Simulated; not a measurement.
# The self-interstitial P_i (4-fold void) in BP (F-43m) at charge +1

One charge state (+1) of a self-interstitial in BP (F-43m), run in a cell of 54 host atoms with 1 P put in.

Calculated with an electronic-structure code; plane-wave PAW DFT, r2SCAN and PBEsol; relaxation and single points of a defect supercell at fixed charge in a uniform background.

## (1) The starting structure

The cell holds 55 atoms: 27 B and 28 P. Its edges and angles: a = 9.623 Å, b = 9.623 Å, c = 9.623 Å, α = 60.0°, β = 60.0°, γ = 60.0°. It derives from BP (space group F-43m). Nearest the centre at fractional (0.750, 0.083, 0.750): P55 at 0.00 Å, B41 at 1.96 Å, B37 at 1.96 Å, B5 at 1.96 Å, B47 at 1.96 Å, P36 at 2.27 Å, P52 at 2.27 Å, P22 at 2.27 Å. The cell carries charge +1.

Screening for the image-charge correction: ε∞ = 9.31, ε0 = 9.42, computed on the host (DFPT, PBEsol, on the r2SCAN cell), and a cell off the functional's own equilibrium shifts the ionic part.

The cell's shortest repeat is 9.6 Å.

## (2) Relaxation, r2SCAN

Random displacements of about 0.05 Å break the site symmetry at the start, so that the relaxation can reach a distorted minimum if there is one. Forces are taken on a 2×2×2 shifted mesh. The cell holds 1 electron fewer than the neutral one, with a uniform background that keeps it neutral on the whole.

File qp1.relax/input.yaml:

```yaml
crystal:
  lattice:
    - [0.0, 6.8048027, 6.8048027]
    - [6.8048027, 0.0, 6.8048027]
    - [6.8048027, 6.8048027, 0.0]
  atoms:
    - { symbol: B, position: [0.0, 0.0, 0.0] }
    - { symbol: P, position: [0.25, 0.25, 0.25] }
    - { symbol: B, position: [0.0, 0.0, 0.33333333] }
    - { symbol: P, position: [0.25, 0.25, 0.58333333] }
    - { symbol: B, position: [0.0, 0.0, 0.66666667] }
    - { symbol: P, position: [0.25, 0.25, 0.91666667] }
    - { symbol: B, position: [0.0, 0.33333333, 0.0] }
    - { symbol: P, position: [0.25, 0.58333333, 0.25] }
    - { symbol: B, position: [0.0, 0.33333333, 0.33333333] }
    - { symbol: P, position: [0.25, 0.58333333, 0.58333333] }
    - { symbol: B, position: [0.0, 0.33333333, 0.66666667] }
    - { symbol: P, position: [0.25, 0.58333333, 0.91666667] }
    - { symbol: B, position: [0.0, 0.66666667, 0.0] }
    - { symbol: P, position: [0.25, 0.91666667, 0.25] }
    - { symbol: B, position: [0.0, 0.66666667, 0.33333333] }
    - { symbol: P, position: [0.25, 0.91666667, 0.58333333] }
    - { symbol: B, position: [0.0, 0.66666667, 0.66666667] }
    - { symbol: P, position: [0.25, 0.91666667, 0.91666667] }
    - { symbol: B, position: [0.33333333, 0.0, 0.0] }
    - { symbol: P, position: [0.58333333, 0.25, 0.25] }
    - { symbol: B, position: [0.33333333, 0.0, 0.33333333] }
    - { symbol: P, position: [0.58333333, 0.25, 0.58333333] }
    - { symbol: B, position: [0.33333333, 0.0, 0.66666667] }
    - { symbol: P, position: [0.58333333, 0.25, 0.91666667] }
    - { symbol: B, position: [0.33333333, 0.33333333, 0.0] }
    - { symbol: P, position: [0.58333333, 0.58333333, 0.25] }
    - { symbol: B, position: [0.33333333, 0.33333333, 0.33333333] }
    - { symbol: P, position: [0.58333333, 0.58333333, 0.58333333] }
    - { symbol: B, position: [0.33333333, 0.33333333, 0.66666667] }
    - { symbol: P, position: [0.58333333, 0.58333333, 0.91666667] }
    - { symbol: B, position: [0.33333333, 0.66666667, 0.0] }
    - { symbol: P, position: [0.58333333, 0.91666667, 0.25] }
    - { symbol: B, position: [0.33333333, 0.66666667, 0.33333333] }
    - { symbol: P, position: [0.58333333, 0.91666667, 0.58333333] }
    - { symbol: B, position: [0.33333333, 0.66666667, 0.66666667] }
    - { symbol: P, position: [0.58333333, 0.91666667, 0.91666667] }
    - { symbol: B, position: [0.66666667, 0.0, 0.0] }
    - { symbol: P, position: [0.91666667, 0.25, 0.25] }
    - { symbol: B, position: [0.66666667, 0.0, 0.33333333] }
    - { symbol: P, position: [0.91666667, 0.25, 0.58333333] }
    - { symbol: B, position: [0.66666667, 0.0, 0.66666667] }
    - { symbol: P, position: [0.91666667, 0.25, 0.91666667] }
    - { symbol: B, position: [0.66666667, 0.33333333, 0.0] }
    - { symbol: P, position: [0.91666667, 0.58333333, 0.25] }
    - { symbol: B, position: [0.66666667, 0.33333333, 0.33333333] }
    - { symbol: P, position: [0.91666667, 0.58333333, 0.58333333] }
    - { symbol: B, position: [0.66666667, 0.33333333, 0.66666667] }
    - { symbol: P, position: [0.91666667, 0.58333333, 0.91666667] }
    - { symbol: B, position: [0.66666667, 0.66666667, 0.0] }
    - { symbol: P, position: [0.91666667, 0.91666667, 0.25] }
    - { symbol: B, position: [0.66666667, 0.66666667, 0.33333333] }
    - { symbol: P, position: [0.91666667, 0.91666667, 0.58333333] }
    - { symbol: B, position: [0.66666667, 0.66666667, 0.66666667] }
    - { symbol: P, position: [0.91666667, 0.91666667, 0.91666667] }
    - { symbol: P, position: [0.75, 0.083333, 0.75] }
  host:
    repeats: [3, 3, 3]
    atoms:
      - { symbol: B, position: [0.0, 0.0, 0.0] }
      - { symbol: P, position: [0.75, 0.75, 0.75] }
total_charge: 1
basis:
  ecutwfc: 500
  xc_grid: 2
hamiltonian:
  xc: r2scan
kpoints:
  mp_grid: { grid: [2, 2, 2], shift: [0.5, 0.5, 0.5] }
scf:
  occupations: { method: fixed }
  max_iter: 80
output:
  forces: true
  charged_corrections:
    epsilon: 9.31
    static_epsilon: 9.42
    defect_position: [0.75, 0.083333, 0.75]
relax:
  f_tol: 0.02
  max_steps: 80
  random_displacement: { amplitude: 0.05, seed: 5221 }
checkpoint:
  write: "../qp1.relax.run"
  compress: false
  write_wavefunctions: true
  write_every: 100000
```

Started as:

```bash
dft run input.yaml --threads 4 --pin off --max-ram 7536MiB --backend cpu --events-out ev --progress --plain --runs-dir out
```

Numbers of over 12 decimals in the logs are rounded to 6 here.

The program printed:

```text
[... repeated set-up lines and file paths are left out, and long positions are rounded to six places ...]
Engine: dft, aarch64-unknown-linux-gnu
Pseudopotentials: kind: paw
Pseudopotential: B, paw, valence charge 3, recommended cutoff 500 eV (meta_gga), B.paw
Pseudopotential: P, paw, valence charge 5, recommended cutoff 500 eV (meta_gga), P.paw
Functional definition: r2SCAN
  parameter k0 = 0.174
  parameter k1 = 0.065
  parameter a1 = 4.9479
  exchange = r2scan_x(k0 = k0, k1 = k1, a1 = a1)
  correlation = r2scan_c
Crystal: 55 atoms, lattice volume = 630.197 Å³
Basis set: ecut = 500 eV, 16049 PW (Γ), exchange–correlation on 144×144×144 points (8 copies of the dense FFT grid, shifted against one another)
Bands: 165, of which v1, the nominal top of the filled ones, is band 110 counted from 1 (109 counted from 0)
Symmetry: 1 space group operations
k-points: 4 of 8 (time reversal used)
Non-local potential: B, projectors of the file, l = 0: 2, l = 1: 2, l = 2: 1
Non-local potential: P, projectors of the file, l = 0: 2, l = 1: 2, l = 2: 2
PAW form: soft (Blöchl's): semilocal exchange-correlation on the pseudo side does not see the compensation charge
PAW frozen core: B, regenerated for the run's functional (the file was generated under x = pbe(κ = 0.804, μ = 0.219515), c = pbe(β = 0.066725))
PAW frozen core: P, regenerated for the run's functional (the file was generated under x = pbe(κ = 0.804, μ = 0.219515), c = pbe(β = 0.066725))
PAW one-centre angular grid: B, 302 points (default); XC on 160 Gauss nodes
PAW one-centre angular grid: P, 302 points (default); XC on 160 Gauss nodes
Initial density: superposition of atomic densities (neutral atoms scaled as one to the charged cell's electrons: chi_scale 0, normalization atom), corrected by the library's trained network
Initial wavefunctions: pseudopotential atomic-orbital guess
Functional: x = r2scan, c = r2scan; τ floored in thin density (d = 2e-4 eV/Å³)
SCF iter   1: F=—  HF=-25506.403712 eV  |F-HF|=—  |Δ(HF+E_count)|=         —  Δρ=5.89e-3  dr2=3.52e-1  dr2_τ=3.56e0  ethr=1.77e-3  ⟨swp⟩=6.2  Hψ=2487  notcnv=0  defer=210
preconditioner: auto → Resta (q_TF=auto, 2.289 Å⁻¹)  ε∞=4.6  [insulator: Δε(μ)=0.012 eV  Ē_g=11.493 eV  n_scr=136 (ndim 8)  ℏωp=21.9 eV  f_vac=0.000  ε∞_Penn≈4.6]
SCF iter   2: F=—  HF=-25507.279037 eV  |F-HF|=—  |Δ(HF+E_count)|=   8.75e-1  Δρ=3.87e-3  dr2=6.91e-2  dr2_τ=1.68e-3  ethr=1.60e-4  ⟨swp⟩=3.0  Hψ=1151  notcnv=0  defer=212
SCF iter   3: F=—  HF=-25507.275474 eV  |F-HF|=—  |Δ(HF+E_count)|=   3.56e-3  Δρ=9.25e-4  dr2=8.03e-3  dr2_τ=7.26e-4  ethr=3.14e-5  ⟨swp⟩=3.0  Hψ=920  notcnv=0  defer=212
SCF iter   4: F=—  HF=-25507.274902 eV  |F-HF|=—  |Δ(HF+E_count)|=   5.72e-4  Δρ=2.36e-4  dr2=4.26e-4  dr2_τ=5.69e-5  ethr=3.65e-6  ⟨swp⟩=3.5  Hψ=986  notcnv=0  defer=212
SCF iter   5: F=—  HF=-25507.274942 eV  |F-HF|=—  |Δ(HF+E_count)|=   4.01e-5  Δρ=7.76e-5  dr2=3.51e-5  dr2_τ=3.74e-6  ethr=1.94e-7  ⟨swp⟩=2.2  Hψ=861  notcnv=0  defer=212
SCF iter   6: F=-25507.274958 eV  HF=-25507.274959 eV  |F-HF|=6.93e-7  |Δ(HF+E_count)|=   1.65e-5  Δρ=1.83e-5  dr2=3.54e-6  dr2_τ=1.33e-7  ethr=4.55e-9  ⟨swp⟩=5.5  Hψ=2159  notcnv=0
SCF 1 converged in 6 iterations: F = -25507.274958 eV  dr2 = 3.54e-6
  greatest PAW one-centre occupation: 0.851 electrons in one spin orbital (limit 2), on the P atom at site 54 (counted from 0), in its partial waves of l = 0
relax step   1: F+E_penalty+E_count = -25507.27495793 eV  Δ(F+E_penalty+E_count) = +0.000e0 eV  max|allowed force component| = 3.655e0 eV/Å  Δτ_max = 0.0000 Å  (6 SCF iters, dr2 threshold 1.00e-5 eV, accepted)
[... the SCF cycles and remarks between the steps are left out from here to the last step ...]
relax step   2: F+E_penalty+E_count = -25509.08541573 eV  Δ(F+E_penalty+E_count) = -1.810e0 eV  max|allowed force component| = 1.809e0 eV/Å  Δτ_max = 0.0966 Å  (5 SCF iters, dr2 threshold 1.00e-4 eV, accepted)
relax step   3: F+E_penalty+E_count = -25509.89139316 eV  Δ(F+E_penalty+E_count) = -8.060e-1 eV  max|allowed force component| = 1.276e0 eV/Å  Δτ_max = 0.2000 Å  (5 SCF iters, dr2 threshold 1.00e-4 eV, accepted)
relax step   4: F+E_penalty+E_count = -25510.21754706 eV  Δ(F+E_penalty+E_count) = -3.262e-1 eV  max|allowed force component| = 1.483e0 eV/Å  Δτ_max = 0.2000 Å  (5 SCF iters, dr2 threshold 1.00e-4 eV, accepted)
relax step   5: F+E_penalty+E_count = -25510.66628686 eV  Δ(F+E_penalty+E_count) = -4.487e-1 eV  max|allowed force component| = 1.284e0 eV/Å  Δτ_max = 0.1947 Å  (5 SCF iters, dr2 threshold 1.00e-4 eV, accepted)
relax step   6: F+E_penalty+E_count = -25511.09267089 eV  Δ(F+E_penalty+E_count) = -4.264e-1 eV  max|allowed force component| = 3.061e-1 eV/Å  Δτ_max = 0.2000 Å  (5 SCF iters, dr2 threshold 1.00e-4 eV, accepted)
relax step   7: F+E_penalty+E_count = -25511.14100527 eV  Δ(F+E_penalty+E_count) = -4.833e-2 eV  max|allowed force component| = 1.723e-1 eV/Å  Δτ_max = 0.1540 Å  (6 SCF iters, dr2 threshold 5.85e-6 eV, accepted)
relax step   8: F+E_penalty+E_count = -25511.14459118 eV  Δ(F+E_penalty+E_count) = -3.586e-3 eV  max|allowed force component| = 1.359e-1 eV/Å  Δτ_max = 0.0441 Å  (5 SCF iters, dr2 threshold 1.85e-6 eV, accepted)
relax step   9: F+E_penalty+E_count = -25511.14813370 eV  Δ(F+E_penalty+E_count) = -3.543e-3 eV  max|allowed force component| = 2.418e-2 eV/Å  Δτ_max = 0.0235 Å  (4 SCF iters, dr2 threshold 5.85e-6 eV, accepted)
SCF iter   1: F=—  HF=-25511.148490 eV  |F-HF|=—  |Δ(HF+E_count)|=         —  Δρ=1.54e-4  dr2=1.46e-4  dr2_τ=6.24e-5  ethr=4.43e-7  ⟨swp⟩=5.0  Hψ=1371  notcnv=0  defer=212
SCF iter   2: F=—  HF=-25511.148511 eV  |F-HF|=—  |Δ(HF+E_count)|=   2.18e-5  Δρ=8.33e-5  dr2=3.15e-5  dr2_τ=3.59e-7  ethr=6.64e-8  ⟨swp⟩=2.8  Hψ=1071  notcnv=0  defer=212
SCF iter   3: F=—  HF=-25511.148285 eV  |F-HF|=—  |Δ(HF+E_count)|=   2.26e-4  Δρ=1.45e-5  dr2=1.23e-6  dr2_τ=6.18e-8  ethr=1.43e-8  ⟨swp⟩=2.0  Hψ=912  notcnv=0  defer=212
SCF iter   4: F=-25511.148285 eV  HF=-25511.148285 eV  |F-HF|=2.95e-10  |Δ(HF+E_count)|=   6.04e-8  Δρ=2.82e-6  dr2=5.12e-8  dr2_τ=1.86e-9  ethr=4.55e-11  ⟨swp⟩=4.0  Hψ=2344  notcnv=0
SCF 10 converged in 4 iterations: F = -25511.148285 eV  dr2 = 5.12e-8
relax step  10: F+E_penalty+E_count = -25511.14828545 eV  Δ(F+E_penalty+E_count) = -1.518e-4 eV  max|allowed force component| = 9.762e-3 eV/Å  Δτ_max = 0.0029 Å  (4 SCF iters, accepted)
NSCF: frozen V_eff on 4 k-points
the band table was solved once a step of the walk had ended and its energy, with any forces and stress, was formed, with the checks that follow a solve (3759 applications of the Hamiltonian). They found nothing against the state; [...]
iter 1 solved again at ethr=2.34e-11 eV; its pass at ethr=3.10e-3 eV (dr2=5.15e-8 eV) is discarded
SCF iter   1: F=—  HF=-25511.148285 eV  |F-HF|=—  |Δ(HF+E_count)|=         —  Δρ=2.82e-6  dr2=5.14e-8  dr2_τ=1.86e-9  ethr=2.34e-11  ⟨swp⟩=1.0  Hψ=1836  notcnv=0
SCF iter   2: F=-25511.148285 eV  HF=-25511.148285 eV  |F-HF|=6.74e-9  |Δ(HF+E_count)|=   8.40e-9  Δρ=1.70e-6  dr2=1.35e-8  dr2_τ=2.47e-10  ethr=2.34e-11  ⟨swp⟩=4.0  Hψ=1463  notcnv=0
SCF 11 converged in 2 iterations: F = -25511.148285 eV  dr2 = 1.35e-8
NSCF: frozen V_eff on 4 k-points
the band table was solved once a step of the walk had ended and its energy, with any forces and stress, was formed, with the checks that follow a solve (2430 applications of the Hamiltonian). They found nothing against the state; [...]
SCF converged after 2 iterations
Free energy (F): -25511.148285 eV
Harris-Foulkes:  -25511.148285 eV  (|F-HF|=6.74e-9)
Internal energy: -25511.148285 eV  (E = F + TS)
E sigma→0 (E₀):  -25511.148285 eV
Fermi energy:    9.851720 eV
--- Per-component energies (eV) ---
  E_band       = 577.115147
  E_kinetic    = 3360.836204
  E_local      = -1826.741676  (includes V_loc(G=0)·N_el)
  E_nonlocal   = 1226.787735
  E_hartree    = 478.951246
  E_xc         = -2516.201050
  E_vxc        = -2983.578080  (∫ρ·V_xc dr)
  E_paw        = -18283.428800  (= ΣΔE_a)
  E_vpaw       = -294.709841  (= ΣTr[D̂ρ^β])
  E_aug_tail   = -0.000026  (compensation charges beyond the density's cutoff)
  E_vtau       = 136.618295  (kinetic-family band-sum trace: ∫τ·v_τ [+ j·A + Jᵃ·Aᵃ] dr)
  E_ewald      = -7948.310403
  E_core_change = -3.041516  (= ΣΔE_core)
  E_smearing   = -0.000000  (= −TS)
  E_closure    = -0.000000  (closes the sum)
  E_deformation_potential = 16.644493  (in the stress; not in F)
  Σ components = -25511.148285   (vs F -25511.148285, Δ=0.00e0)
--- Forces (eV/Å), atoms counted from 1 ---
  atom   1  B      0.00094598     0.00068097     0.00181279
  atom   2  P     -0.00030768    -0.00018076    -0.00074816
  [... 2 atoms left out ...]
  atom   5  B     -0.00107248     0.00019575     0.00163918
  [... 16 atoms left out ...]
  atom  22  P     -0.00073277     0.00072176    -0.00194424
  [... 13 atoms left out ...]
  atom  36  P     -0.00041333    -0.00101230    -0.00019986
  atom  37  B      0.00566245     0.00459997    -0.00406947
  [... 2 atoms left out ...]
  atom  40  P     -0.00837092    -0.00972641     0.00048609
  atom  41  B      0.00038761     0.00077479     0.00031709
  [... 5 atoms left out ...]
  atom  47  B      0.00276221    -0.00332665     0.00623972
  [... 4 atoms left out ...]
  atom  52  P      0.00103259    -0.00075054    -0.00146326
  [... 1 atom left out ...]
  atom  54  P     -0.00354862    -0.00253885    -0.00695197
  atom  55  P     -0.00229634     0.00377175     0.00366141
  max |Σ_I F_I| component: 9.83e-4 eV/Å
--- Charged-cell corrections in eV (Makov–Payne, q = +1.000 e, ε = 9.420) ---
  F (periodic)     = -25511.148285  (uncorrected; the corrections below are reported, never added to it)
  E_corr1          = +0.257485  (monopole, q²α_M/2εL)
  F Makov-Payne    = -25510.890801  (F + E_corr1; no measured alignment; for a localised charge, not one spread in a band: unchecked)
  no potential alignment in this run, which stands beside a crystal: run the host's input off dft write-host-input, and read the two finished runs by dft place-levels (neither reads a slab, a wire or a sheet, whose cell leaves a vacuum)
--- Band table (eV) ---
  k-point 0: bands = ["-7.5343", "-6.1998", "-5.4687", "-5.2310", [... 157 left out ...] "15.9431", "16.6587", "16.8455", "16.8469"]
  k-point 1: bands = ["-7.4573", "-6.2568", "-5.7652", "-5.5238", [... 157 left out ...] "15.8452", "15.9269", "16.0366", "16.0650"]
  [... further k-points left out ...]
--- Relaxed structure (10 steps of the walk, 10 accepted, 0 SCFs on fresh bases) ---
  F+E_penalty+E_count = -25511.14828545 eV   max|allowed force component| = 9.762e-3 eV/Å
  atoms:
    - { symbol: B, position: [0.003201, -0.004002, 0.004070] }
    - { symbol: P, position: [0.249403, 0.249654, 0.250289] }
    [... 2 atoms left out ...]
    - { symbol: B, position: [0.005689, -0.008368, 0.658345] }
    [... 16 atoms left out ...]
    - { symbol: P, position: [0.578553, 0.250622, 0.579325] }
    [... 13 atoms left out ...]
    - { symbol: P, position: [0.578561, 0.912625, 0.917302] }
    - { symbol: B, position: [0.657511, -0.009148, 0.006682] }
    [... 2 atoms left out ...]
    - { symbol: P, position: [0.932911, 0.266523, 0.559740] }
    - { symbol: B, position: [0.665416, -0.000385, 0.666298] }
    [... 5 atoms left out ...]
    - { symbol: B, position: [0.657467, 0.339995, 0.657606] }
    [... 4 atoms left out ...]
    - { symbol: P, position: [0.916422, 0.912868, 0.579556] }
    [... 1 atom left out ...]
    - { symbol: P, position: [0.932967, 0.892982, 0.933222] }
    - { symbol: P, position: [0.785842, 0.121393, 0.788139] }
```

The job ended after 4.1 min (4 threads of Arm Neoverse V1, shared host; peak memory 3 GiB; 16 min of CPU time).

Step by step:

| step | energy less that of the first step (eV) | largest force component (eV/Å) |
| --- | --- | --- |
| 1 | 0.0000 | 3.6548 |
| 2 | -1.8105 | 1.8089 |
| 3 | -2.6164 | 1.2764 |
| 4 | -2.9426 | 1.4827 |
| 5 | -3.3913 | 1.2837 |
| 6 | -3.8177 | 0.3061 |
| 7 | -3.8660 | 0.1723 |
| 8 | -3.8696 | 0.1359 |
| 9 | -3.8732 | 0.0242 |
| 10 | -3.8733 | 0.0098 |

The atoms that moved most (Å, from the sites as typed, ahead of the random displacement, the mean shift of all atoms taken out):

| atom | dx | dy | dz | length |
| --- | --- | --- | --- | --- |
| P55 | 0.514 | 0.505 | 0.505 | 0.880 |
| P24 | 0.231 | -0.049 | -0.049 | 0.241 |
| P54 | -0.053 | 0.225 | -0.048 | 0.236 |
| P40 | -0.052 | -0.048 | 0.225 | 0.236 |
| B37 | -0.021 | -0.015 | -0.123 | 0.125 |
| B47 | -0.021 | -0.123 | -0.015 | 0.125 |
| B5 | -0.118 | -0.016 | -0.016 | 0.120 |
| B13 | -0.070 | 0.049 | -0.070 | 0.110 |

The largest force component ends at 0.0098 eV/Å, within the tolerance of 0.02 eV/Å. The energy fell by 3.87 eV, counted from the randomly displaced start.

Neighbours of P55 at the end:

| atom | distance (Å) |
| --- | --- |
| B37 | 1.959 |
| B47 | 1.960 |
| B5 | 1.967 |
| P24 | 2.134 |
| P40 | 2.140 |
| P54 | 2.140 |
| B41 | 2.860 |
| P36 | 2.931 |
| P22 | 2.931 |
| P52 | 2.936 |
| P42 | 2.964 |

(Part 1 of 2 ends here.)

[Logs are printed without paths, hosts, clocks, repeated set-up lines and the standing remarks that a program may print on its own settings, such as how far it seeks lower states.]

[Hosts, paths, dates, database ids (printed as entryN), source tags and the programs' standing remarks are cut or masked in the printed files.]

[A defect's name tells the site on which it was built; relaxed atoms can leave that site.]

[For some hosts the program warned that the k-mesh of the response run may be too coarse for force constants and the static dielectric constant; such warnings are not shown here.]
